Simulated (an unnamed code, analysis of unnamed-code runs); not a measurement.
# AlN (F-43m): V_N, q = 0

Wanted: the geometry of V_N at charge 0 in AlN (F-43m), and the states that it brings. We take a cell of 54 host atoms with 1 N taken out.

Program: the unnamed code. Level of theory: plane-wave PAW DFT, PBE; relaxation and single points of a defect supercell. Results are calculated unless marked as measured.

**1. The starting structure**

The cell holds 53 atoms: 27 Al and 26 N. Its edges and angles: a = 9.339 Å, b = 9.339 Å, c = 9.339 Å, α = 60.0°, β = 60.0°, γ = 60.0°. It derives from AlN (space group F-43m). Nearest the centre at fractional (0.417, 0.417, 0.417): Al28 at 1.91 Å, Al32 at 1.91 Å, Al44 at 1.91 Å, Al27 at 1.91 Å, N45 at 3.11 Å, N33 at 3.11 Å, N43 at 3.11 Å, N29 at 3.11 Å.

Coordinates:

```xyz
53
Lattice="0.0000 6.6037 6.6037 6.6037 0.0000 6.6037 6.6037 6.6037 0.0000" Properties=species:S:1:pos:R:3 pbc="T T T"
Al    0.0000    0.0000    0.0000
N     1.1006    1.1006    1.1006
Al    2.2012    2.2012    0.0000
N     3.3019    3.3019    1.1006
Al    4.4025    4.4025    0.0000
N     5.5031    5.5031    1.1006
Al    2.2012    0.0000    2.2012
N     3.3019    1.1006    3.3019
Al    4.4025    2.2012    2.2012
N     5.5031    3.3019    3.3019
Al    6.6037    4.4025    2.2012
N     7.7044    5.5031    3.3019
Al    4.4025    0.0000    4.4025
N     5.5031    1.1006    5.5031
Al    6.6037    2.2012    4.4025
N     7.7044    3.3019    5.5031
Al    8.8050    4.4025    4.4025
N     9.9056    5.5031    5.5031
Al    0.0000    2.2012    2.2012
N     1.1006    3.3019    3.3019
Al    2.2012    4.4025    2.2012
N     3.3019    5.5031    3.3019
Al    4.4025    6.6037    2.2012
N     5.5031    7.7044    3.3019
Al    2.2012    2.2012    4.4025
N     3.3019    3.3019    5.5031
Al    4.4025    4.4025    4.4025
Al    6.6037    6.6037    4.4025
N     7.7044    7.7044    5.5031
Al    4.4025    2.2012    6.6037
N     5.5031    3.3019    7.7044
Al    6.6037    4.4025    6.6037
N     7.7044    5.5031    7.7044
Al    8.8050    6.6037    6.6037
N     9.9056    7.7044    7.7044
Al    0.0000    4.4025    4.4025
N     1.1006    5.5031    5.5031
Al    2.2012    6.6037    4.4025
N     3.3019    7.7044    5.5031
Al    4.4025    8.8050    4.4025
N     5.5031    9.9056    5.5031
Al    2.2012    4.4025    6.6037
N     3.3019    5.5031    7.7044
Al    4.4025    6.6037    6.6037
N     5.5031    7.7044    7.7044
Al    6.6037    8.8050    6.6037
N     7.7044    9.9056    7.7044
Al    4.4025    4.4025    8.8050
N     5.5031    5.5031    9.9056
Al    6.6037    6.6037    8.8050
N     7.7044    7.7044    9.9056
Al    8.8050    8.8050    8.8050
N     9.9056    9.9056    9.9056
```

The host's dielectric constants go in as inputs: 4.64 for the electrons alone, 8.51 with the ions, computed on the host (DFPT, PBEsol, on the r2SCAN cell), and a cell off the functional's own equilibrium shifts the ionic part.

The cell's shortest repeat is 9.3 Å.

Spin is on, and the cell's moment is fixed at 1 μB.

**2. Relaxation, PBE**

Each atom starts 0.05 Å or so off its site in a random direction: a symmetric start keeps its symmetry, and would miss off-centre moves and Jahn–Teller distortions. Forces are taken at the zone centre alone. The electron count is odd, so at least one spin is unpaired; this run locks the moment at 1 μB.

Input file q0_M1.relax_smeared/input.yaml:

```yaml
crystal:
  lattice:
    - [0.0, 2.20124979, 2.20124979]
    - [2.20124979, 0.0, 2.20124979]
    - [2.20124979, 2.20124979, 0.0]
  atoms:
    - { symbol: Al, position: [0.0, 0.0, 0.0] }
    - { symbol: "N", position: [0.25, 0.25, 0.25] }
  supercell: [3, 3, 3]
  defects: [{ vacancy: 27 }]
basis:
  ecutwfc: 420
  xc_grid: 2
hamiltonian:
  xc: pbe
  pseudopotentials: { kind: paw, paw: { folder: soft_1 } }
kpoints:
  mp_grid: { grid: [1, 1, 1] }
magnetization:
  spin_polarized: true
  initial_magnetization: 1
  spin_locking: { lock_magnetization: hard }
scf:
  occupations: { method: fermi_dirac, width: 0.01 }
  max_iter: 60
output:
  forces: true
  charged_corrections: { epsilon: 4.64, static_epsilon: 8.51 }
relax:
  f_tol: 0.01
  max_steps: 80
  random_displacement: { amplitude: 0.05, seed: 1735 }
checkpoint:
  write: "../q0_M1.relax_smeared.run"
  compress: false
  write_wavefunctions: true
  write_every: 100000
```

Run with:

```bash
> dft run input.yaml --threads 4 --pin off --max-ram 7536MiB --backend cpu --events-out ev --progress --plain --runs-dir out
```

Numbers of over 12 decimals in the logs are rounded to 6 here.

The log of the run:

```text
[... repeated set-up lines and file paths are left out, and long positions are rounded to six places ...]
Engine: dft, aarch64-unknown-linux-gnu
Pseudopotentials: kind: paw
Pseudopotential: Al, paw, valence charge 3, recommended cutoff 420 eV (normal), soft_1/Al.paw
Pseudopotential: N, paw, valence charge 5, recommended cutoff 420 eV (normal), soft_1/N.paw
Functional definition: PBE
  parameter kappa = 0.804
  parameter beta = 0.066725
  exchange = pbe_x(kappa = kappa, mu = beta*pi^2/3)
  correlation = pbe_c(beta = beta)
Crystal: 53 atoms, lattice volume = 575.972 Å³
Basis set: ecut = 420 eV, 11191 PW (Γ), exchange–correlation on 128×128×128 points (8 copies of the dense FFT grid, shifted against one another)
Bands: 159, of which v1, the nominal top of the filled ones, is band 106 counted from 1 (105 counted from 0)
Symmetry: 1 space group operations
k-points: 1
Non-local potential: Al, projectors of the file, l = 0: 2, l = 1: 2, l = 2: 1
Non-local potential: N, projectors of the file, l = 0: 2, l = 1: 2, l = 2: 1
PAW form: soft (Blöchl's): semilocal exchange-correlation on the pseudo side does not see the compensation charge
PAW one-centre angular grid: Al, 110 points (default); XC on 64 Gauss nodes
PAW one-centre angular grid: N, 110 points (default); XC on 64 Gauss nodes
Initial density: superposition of atomic densities (chi_scale 0.1, normalization cell, long waves kept (reshape's long-wave potential 0.18 eV rms))
Starting moments: Σ|m| = 1 μB on 53 of 53 sites
Initial wavefunctions: pseudopotential atomic-orbital guess
Functional: x = pbe(κ = 0.804, μ = 0.219515), c = pbe(β = 0.066725)
SCF iter   1: F=—  HF=-24597.100557 eV  |F-HF|=—  |Δ(HF+E_count)|=         —  Δρ=6.81e-2 (↑6.77e-2 ↓6.81e-2)  dr2=1.33e2  dr2_m=5.36e-3  M=1.000 μB ∫|m|=1.001 μB  β_m=0.30  ethr=3.10e-3  ⟨swp⟩=6.0  Hψ=1388  notcnv=0  defer=46
preconditioner: auto → Resta (q_TF=auto, 2.308 Å⁻¹)  ε∞=3.7  [insulator: Δε(μ)=0.150 eV  Ē_g=13.805 eV  σ=0.010 eV  W_gap=1.00  n_scr=112 (ndim 8)  ℏωp=22.5 eV  f_vac=0.000  D(μ)=0.11/eV (n_scr^D=0)  ε∞_Penn≈3.7]
spin=Collinear: Resta preconditioning applied to the charge; magnetization (m = ρ↑ − ρ↓) channel mixes plain (no charge-response kernel on spin).
SCF iter   2: F=—  HF=-24566.564569 eV  |F-HF|=—  |Δ(HF+E_count)|=    3.05e1  Δρ=3.24e-2 (↑3.22e-2 ↓3.24e-2)  dr2=3.03e1  dr2_m=5.17e-2  M=1.000 μB ∫|m|=1.013 μB  β_m=0.42  ethr=3.10e-3  ⟨swp⟩=3.0  Hψ=602  notcnv=0  defer=94
SCF iter   3: F=—  HF=-24558.710700 eV  |F-HF|=—  |Δ(HF+E_count)|=    7.85e0  Δρ=1.42e-2 (↑1.42e-2 ↓1.42e-2)  dr2=2.74e0  dr2_m=6.11e-3  M=1.000 μB ∫|m|=1.059 μB  β_m=0.63  ethr=3.10e-3  ⟨swp⟩=3.0  Hψ=591  notcnv=0  defer=94
SCF iter   4: F=—  HF=-24558.455888 eV  |F-HF|=—  |Δ(HF+E_count)|=   2.55e-1  Δρ=4.14e-3 (↑4.14e-3 ↓3.58e-3)  dr2=3.46e-1  dr2_m=3.56e-3  M=1.000 μB ∫|m|=1.103 μB  β_m=0.62  ethr=1.30e-3  ⟨swp⟩=2.0  Hψ=236  notcnv=0  defer=94
SCF iter   5: F=—  HF=-24558.449418 eV  |F-HF|=—  |Δ(HF+E_count)|=   6.47e-3  Δρ=1.15e-3 (↑1.15e-3 ↓9.04e-4)  dr2=2.90e-2  dr2_m=7.99e-4  M=1.000 μB ∫|m|=1.122 μB  β_m=0.59  ethr=1.64e-4  ⟨swp⟩=3.5  Hψ=491  notcnv=0  defer=94
SCF iter   6: F=—  HF=-24558.452294 eV  |F-HF|=—  |Δ(HF+E_count)|=   2.88e-3  Δρ=6.40e-4 (↑6.40e-4 ↓4.23e-4)  dr2=7.85e-3  dr2_m=2.77e-4  M=1.000 μB ∫|m|=1.128 μB  β_m=0.80  ethr=1.38e-5  ⟨swp⟩=3.5  Hψ=426  notcnv=0  defer=94
SCF iter   7: F=—  HF=-24558.454859 eV  |F-HF|=—  |Δ(HF+E_count)|=   2.57e-3  Δρ=1.25e-4 (↑1.25e-4 ↓1.17e-4)  dr2=3.54e-4  dr2_m=5.44e-6  M=1.000 μB ∫|m|=1.138 μB  β_m=0.80  ethr=3.72e-6  ⟨swp⟩=4.0  Hψ=423  notcnv=0  defer=94
SCF iter   8: F=—  HF=-24558.455365 eV  |F-HF|=—  |Δ(HF+E_count)|=   5.05e-4  Δρ=8.44e-5 (↑8.44e-5 ↓7.30e-5)  dr2=1.53e-4  dr2_m=2.55e-6  M=1.000 μB ∫|m|=1.139 μB  β_m=0.70  ethr=1.68e-7  ⟨swp⟩=2.5  Hψ=489  notcnv=0  defer=94
SCF iter   9: F=—  HF=-24558.455337 eV  |F-HF|=—  |Δ(HF+E_count)|=   2.82e-5  Δρ=2.03e-5 (↑2.03e-5 ↓1.20e-5)  dr2=5.59e-6  dr2_m=5.14e-7  M=1.000 μB ∫|m|=1.139 μB  β_m=0.85  ethr=7.26e-8  ⟨swp⟩=2.0  Hψ=389  notcnv=0  defer=94
SCF iter  10: F=—  HF=-24558.455338 eV  |F-HF|=—  |Δ(HF+E_count)|=   1.01e-6  Δρ=5.94e-6 (↑5.94e-6 ↓5.18e-6)  dr2=6.83e-7  dr2_m=1.04e-8  M=1.000 μB ∫|m|=1.139 μB  β_m=0.74  ethr=1.18e-9  ⟨swp⟩=3.0  Hψ=748  notcnv=0
SCF iter  11: F=-24558.455337 eV  HF=-24558.455337 eV  |F-HF|=2.64e-8  |Δ(HF+E_count)|=   1.18e-7  Δρ=1.76e-6 (↑1.76e-6 ↓1.67e-6)  dr2=5.62e-8  dr2_m=2.93e-9  M=1.000 μB ∫|m|=1.139 μB  ethr=3.23e-10  ⟨swp⟩=3.0  Hψ=601  notcnv=0
SCF 1 converged in 11 iterations: F = -24558.455337 eV  dr2 = 5.62e-8
  greatest PAW one-centre occupation: 0.792 electrons in one spin orbital (limit 2), on the N atom at site 30 (counted from 0), in its partial waves of l = 0
relax step   1: F+E_penalty+E_count = -24558.45533745 eV  Δ(F+E_penalty+E_count) = +0.000e0 eV  max|allowed force component| = 1.772e0 eV/Å  Δτ_max = 0.0000 Å  (11 SCF iters, dr2 threshold 2.50e-6 eV, accepted)
[... the SCF cycles and remarks between the steps are left out from here to the last step ...]
relax step   2: F+E_penalty+E_count = -24559.52479717 eV  Δ(F+E_penalty+E_count) = -1.069e0 eV  max|allowed force component| = 8.854e-1 eV/Å  Δτ_max = 0.0799 Å  (6 SCF iters, dr2 threshold 1.00e-4 eV, accepted)
relax step   3: F+E_penalty+E_count = -24559.88412308 eV  Δ(F+E_penalty+E_count) = -3.593e-1 eV  max|allowed force component| = 2.939e-1 eV/Å  Δτ_max = 0.0513 Å  (6 SCF iters, dr2 threshold 4.90e-5 eV, accepted)
relax step   4: F+E_penalty+E_count = -24559.73623585 eV  Δ(F+E_penalty+E_count) = +1.479e-1 eV  max|allowed force component| = 6.195e-1 eV/Å  Δτ_max = 0.0949 Å  (7 SCF iters, dr2 threshold 9.51e-6 eV, rejected (line search))
relax step   5: F+E_penalty+E_count = -24559.91490021 eV  Δ(F+E_penalty+E_count) = -3.078e-2 eV  max|allowed force component| = 8.137e-2 eV/Å  Δτ_max = 0.0228 Å  (9 SCF iters, accepted)
relax step   6: F+E_penalty+E_count = -24559.91677694 eV  Δ(F+E_penalty+E_count) = -1.877e-3 eV  max|allowed force component| = 3.323e-2 eV/Å  Δτ_max = 0.0098 Å  (7 SCF iters, dr2 threshold 5.07e-7 eV, accepted)
relax step   7: F+E_penalty+E_count = -24559.91714480 eV  Δ(F+E_penalty+E_count) = -3.679e-4 eV  max|allowed force component| = 1.471e-2 eV/Å  Δτ_max = 0.0030 Å  (7 SCF iters, accepted)
SCF iter   1: F=—  HF=-24559.916926 eV  |F-HF|=—  |Δ(HF+E_count)|=         —  Δρ=1.69e-4 (↑1.69e-4 ↓7.53e-5)  dr2=5.03e-4  dr2_m=3.21e-5  M=1.000 μB ∫|m|=1.144 μB  β_m=0.30  ethr=1.54e-6  ⟨swp⟩=4.0  Hψ=740  notcnv=0  defer=94
SCF iter   2: F=—  HF=-24559.916899 eV  |F-HF|=—  |Δ(HF+E_count)|=   2.71e-5  Δρ=1.17e-4 (↑1.17e-4 ↓5.07e-5)  dr2=2.22e-4  dr2_m=1.58e-5  M=1.000 μB ∫|m|=1.144 μB  β_m=0.60  ethr=2.38e-7  ⟨swp⟩=1.0  Hψ=366  notcnv=0  defer=94
SCF iter   3: F=—  HF=-24559.916887 eV  |F-HF|=—  |Δ(HF+E_count)|=   1.26e-5  Δρ=2.64e-5 (↑2.64e-5 ↓1.72e-5)  dr2=1.17e-5  dr2_m=4.25e-7  M=1.000 μB ∫|m|=1.144 μB  β_m=0.60  ethr=1.05e-7  ⟨swp⟩=2.0  Hψ=405  notcnv=0  defer=94
SCF iter   4: F=—  HF=-24559.917367 eV  |F-HF|=—  |Δ(HF+E_count)|=   4.80e-4  Δρ=7.04e-6 (↑7.04e-6 ↓6.33e-6)  dr2=9.92e-7  dr2_m=1.92e-8  M=1.000 μB ∫|m|=1.145 μB  β_m=0.77  ethr=5.57e-9  ⟨swp⟩=2.0  Hψ=404  notcnv=0  defer=94
iter 5 did not close the SCF: its close was put off for a magnetic moment that had not settled (scf_convergence_deferred on its scf_iter line)
SCF iter   5: F=-24559.917367 eV  HF=-24559.917367 eV  |F-HF|=1.16e-8  |Δ(HF+E_count)|=   8.89e-9  Δρ=1.83e-6 (↑1.83e-6 ↓1.62e-6)  dr2=5.53e-8  dr2_m=4.39e-9  M=1.000 μB ∫|m|=1.145 μB  β_m=0.79  ethr=4.74e-11  ⟨swp⟩=2.0  Hψ=943  notcnv=0
iter 6 did not close the SCF: its close was put off for a magnetic moment that had not settled (scf_convergence_deferred on its scf_iter line)
SCF iter   6: F=-24559.917367 eV  HF=-24559.917367 eV  |F-HF|=6.53e-9  |Δ(HF+E_count)|=   1.90e-8  Δρ=9.05e-7 (↑9.05e-7 ↓8.08e-7)  dr2=1.39e-8  dr2_m=7.92e-10  M=1.000 μB ∫|m|=1.145 μB  β_m=0.72  ethr=2.62e-11  ⟨swp⟩=1.0  Hψ=757  notcnv=0
SCF iter   7: F=-24559.917367 eV  HF=-24559.917367 eV  |F-HF|=4.29e-10  |Δ(HF+E_count)|=   1.77e-9  Δρ=3.13e-7 (↑3.13e-7 ↓2.17e-7)  dr2=1.08e-9  dr2_m=1.79e-10  M=1.000 μB ∫|m|=1.145 μB  ethr=6.60e-12  ⟨swp⟩=1.0  Hψ=749  notcnv=0
SCF 8 converged in 7 iterations: F = -24559.917367 eV  dr2 = 1.08e-9
relax step   8: F+E_penalty+E_count = -24559.91736668 eV  Δ(F+E_penalty+E_count) = -2.219e-4 eV  max|allowed force component| = 8.708e-3 eV/Å  Δτ_max = 0.0033 Å  (7 SCF iters, accepted)
NSCF: frozen V_eff on 1 k-points
the band table was solved once a step of the walk had ended and its energy, with any forces and stress, was formed, with the checks that follow a solve (1712 applications of the Hamiltonian). They found nothing against the state; [...]
SCF converged after 7 iterations
Stability checked in part: among states of this total moment the steps that led to this state did not find it unstable. No probe was made; neither looks for a lower state of another moment (fixed_total_moment; see scf.lower_state_search)
Magnetization: 1.0000 μB (106.0000 up, 105.0000 down)
Absolute magnetization: 1.1501 μB (∫|ρ↑−ρ↓|, with the PAW one-centre terms)
Spin contamination: 0.0069 ħ² per cell (⟨S²⟩ above its minimum at these occupations)
Per-site moments (μB) at R_I (Å): [(0.000447683, 0.785135), (-8.573894059717732e-5, 0.784633), (0.00195746, 0.781141), [... 50 left out ...]
Free energy (F): -24559.917367 eV
Harris-Foulkes:  -24559.917367 eV  (|F-HF|=4.29e-10)
Internal energy: -24559.917367 eV  (E = F + TS)
E sigma→0 (E₀):  -24559.917367 eV
Fermi energy:    10.456172 (↑ 10.458429, ↓ 8.763340) eV
--- Per-component energies (eV) ---
  E_band       = 368.837816
  E_kinetic    = 4088.308744
  E_local      = -5748.751218  (includes V_loc(G=0)·N_el)
  E_nonlocal   = 1160.374013
  E_hartree    = 2148.704700
  E_xc         = -2605.219414
  E_vxc        = -2800.759868  (∫ρ·V_xc dr)
  E_paw        = -16011.846285  (= ΣΔE_a)
  E_vpaw       = -627.765496  (= ΣTr[D̂ρ^β])
  E_aug_tail   = 0.022307  (compensation charges beyond the density's cutoff)
  E_ewald      = -7591.510214
  E_smearing   = -0.000000  (= −TS)
  E_closure    = 0.000000  (closes the sum)
  Σ components = -24559.917367   (vs F -24559.917367, Δ=0.00e0)
--- Forces (eV/Å), atoms counted from 1 ---
  atom   1  Al    -0.00340426    -0.00093386    -0.00166557
  atom   2  N     -0.00136483     0.00251612    -0.00083213
  [... 9 atoms left out ...]
  atom  12  N     -0.00043951     0.00383652     0.00149061
  [... 3 atoms left out ...]
  atom  16  N      0.00444848     0.00259677    -0.00016319
  [... 10 atoms left out ...]
  atom  27  Al    -0.00141013     0.00064433     0.00002452
  atom  28  Al     0.00744380    -0.00686329    -0.00480478
  atom  29  N     -0.00618770    -0.00072797     0.00174063
  [... 2 atoms left out ...]
  atom  32  Al    -0.00482248     0.00094686    -0.00617135
  atom  33  N      0.00497880    -0.00011358     0.00240631
  [... 5 atoms left out ...]
  atom  39  N      0.00870802    -0.00203162    -0.00167059
  [... 4 atoms left out ...]
  atom  44  Al    -0.00611590    -0.00727028     0.00444591
  atom  45  N      0.00167094    -0.00154782    -0.00699432
  [... 8 atoms left out ...]
  max |Σ_I F_I| component: 1.21e-5 eV/Å
--- Band table (eV) ---
  k-point 0 ↑: bands = ["-8.1205", "-6.8818", "-6.8814", "-6.8266", [... 151 left out ...] "16.8868", "16.9726", "17.4506", "17.5846"]
  k-point 0 ↓: bands = ["-8.1042", "-6.8517", "-6.8512", "-6.8032", [... 151 left out ...] "16.9651", "16.9706", "17.5999", "17.6095"]
--- Relaxed structure (8 steps of the walk, 7 accepted, 0 SCFs on fresh bases) ---
  F+E_penalty+E_count = -24559.91736668 eV   max|allowed force component| = 8.708e-3 eV/Å
  atoms:
    - { symbol: Al, position: [0.000846, -0.000873, -0.000166] }
    - { symbol: N, position: [0.084023, 0.083126, 0.082967] }
    [... 9 atoms left out ...]
    - { symbol: N, position: [0.089430, 0.415432, 0.746484] }
    [... 3 atoms left out ...]
    - { symbol: N, position: [0.080175, 0.751881, 0.419313] }
    [... 10 atoms left out ...]
    - { symbol: Al, position: [0.328562, 0.343841, 0.327546] }
    - { symbol: Al, position: [0.344869, 0.327920, 0.666028] }
    - { symbol: N, position: [0.415671, 0.420106, 0.751433] }
    [... 2 atoms left out ...]
    - { symbol: Al, position: [0.328505, 0.666999, 0.327477] }
    - { symbol: N, position: [0.415903, 0.747164, 0.414867] }
    [... 5 atoms left out ...]
    - { symbol: N, position: [0.752504, 0.079533, 0.414587] }
    [... 4 atoms left out ...]
    - { symbol: Al, position: [0.667132, 0.327927, 0.343807] }
    - { symbol: N, position: [0.752502, 0.420123, 0.414624] }
    [... 8 atoms left out ...]
```

Elapsed: 41 s, on 4 threads of Arm Neoverse V1, shared host; peak memory 0.86 GiB; 2.6 min of CPU time.

Step by step:

```csv
step,energy less that of the first step (eV),largest force component (eV/Å)
1,0.0000,1.7722
2,-1.0695,0.8854
3,-1.4288,0.2939
4,-1.2809,0.6195
5,-1.4596,0.0814
6,-1.4614,0.0332
7,-1.4618,0.0147
8,-1.4620,0.0087
```

Relaxation step 4 was tried and not accepted.

The atoms that moved most (Å, from the sites as typed, ahead of the random displacement, the mean shift of all atoms taken out):

```csv
atom,dx,dy,dz,length
Al28,-0.037,0.072,0.037,0.089
Al44,0.036,0.073,-0.036,0.089
Al32,-0.033,-0.070,-0.033,0.085
Al27,0.034,-0.069,0.034,0.085
N12,-0.028,0.017,0.028,0.044
N43,0.028,0.017,-0.028,0.044
N33,-0.028,-0.017,-0.028,0.042
N22,0.027,-0.016,0.027,0.042
```

The largest force component ends at 0.0087 eV/Å, within the tolerance of 0.01 eV/Å. The energy fell by 1.46 eV, counted from the randomly displaced start.

The atoms nearest to the centre after the run:

```csv
atom,distance (Å)
Al28,1.904
Al27,1.909
Al32,1.911
Al44,1.912
N12,3.068
N22,3.074
N33,3.075
N43,3.078
N10,3.136
N16,3.137
N24,3.137
N29,3.138
```

(Part 1 of 2 ends here.)

[Logs are printed without paths, hosts, clocks, repeated set-up lines and the standing remarks that a program may print on its own settings, such as how far it seeks lower states.]

[Hosts, paths, dates, database ids (printed as entryN), source tags and the programs' standing remarks are cut or masked in the printed files.]

[A defect's name tells the site on which it was built; relaxed atoms can leave that site.]

[For some hosts the program warned that the k-mesh of the response run may be too coarse for force constants and the static dielectric constant; such warnings are not shown here.]
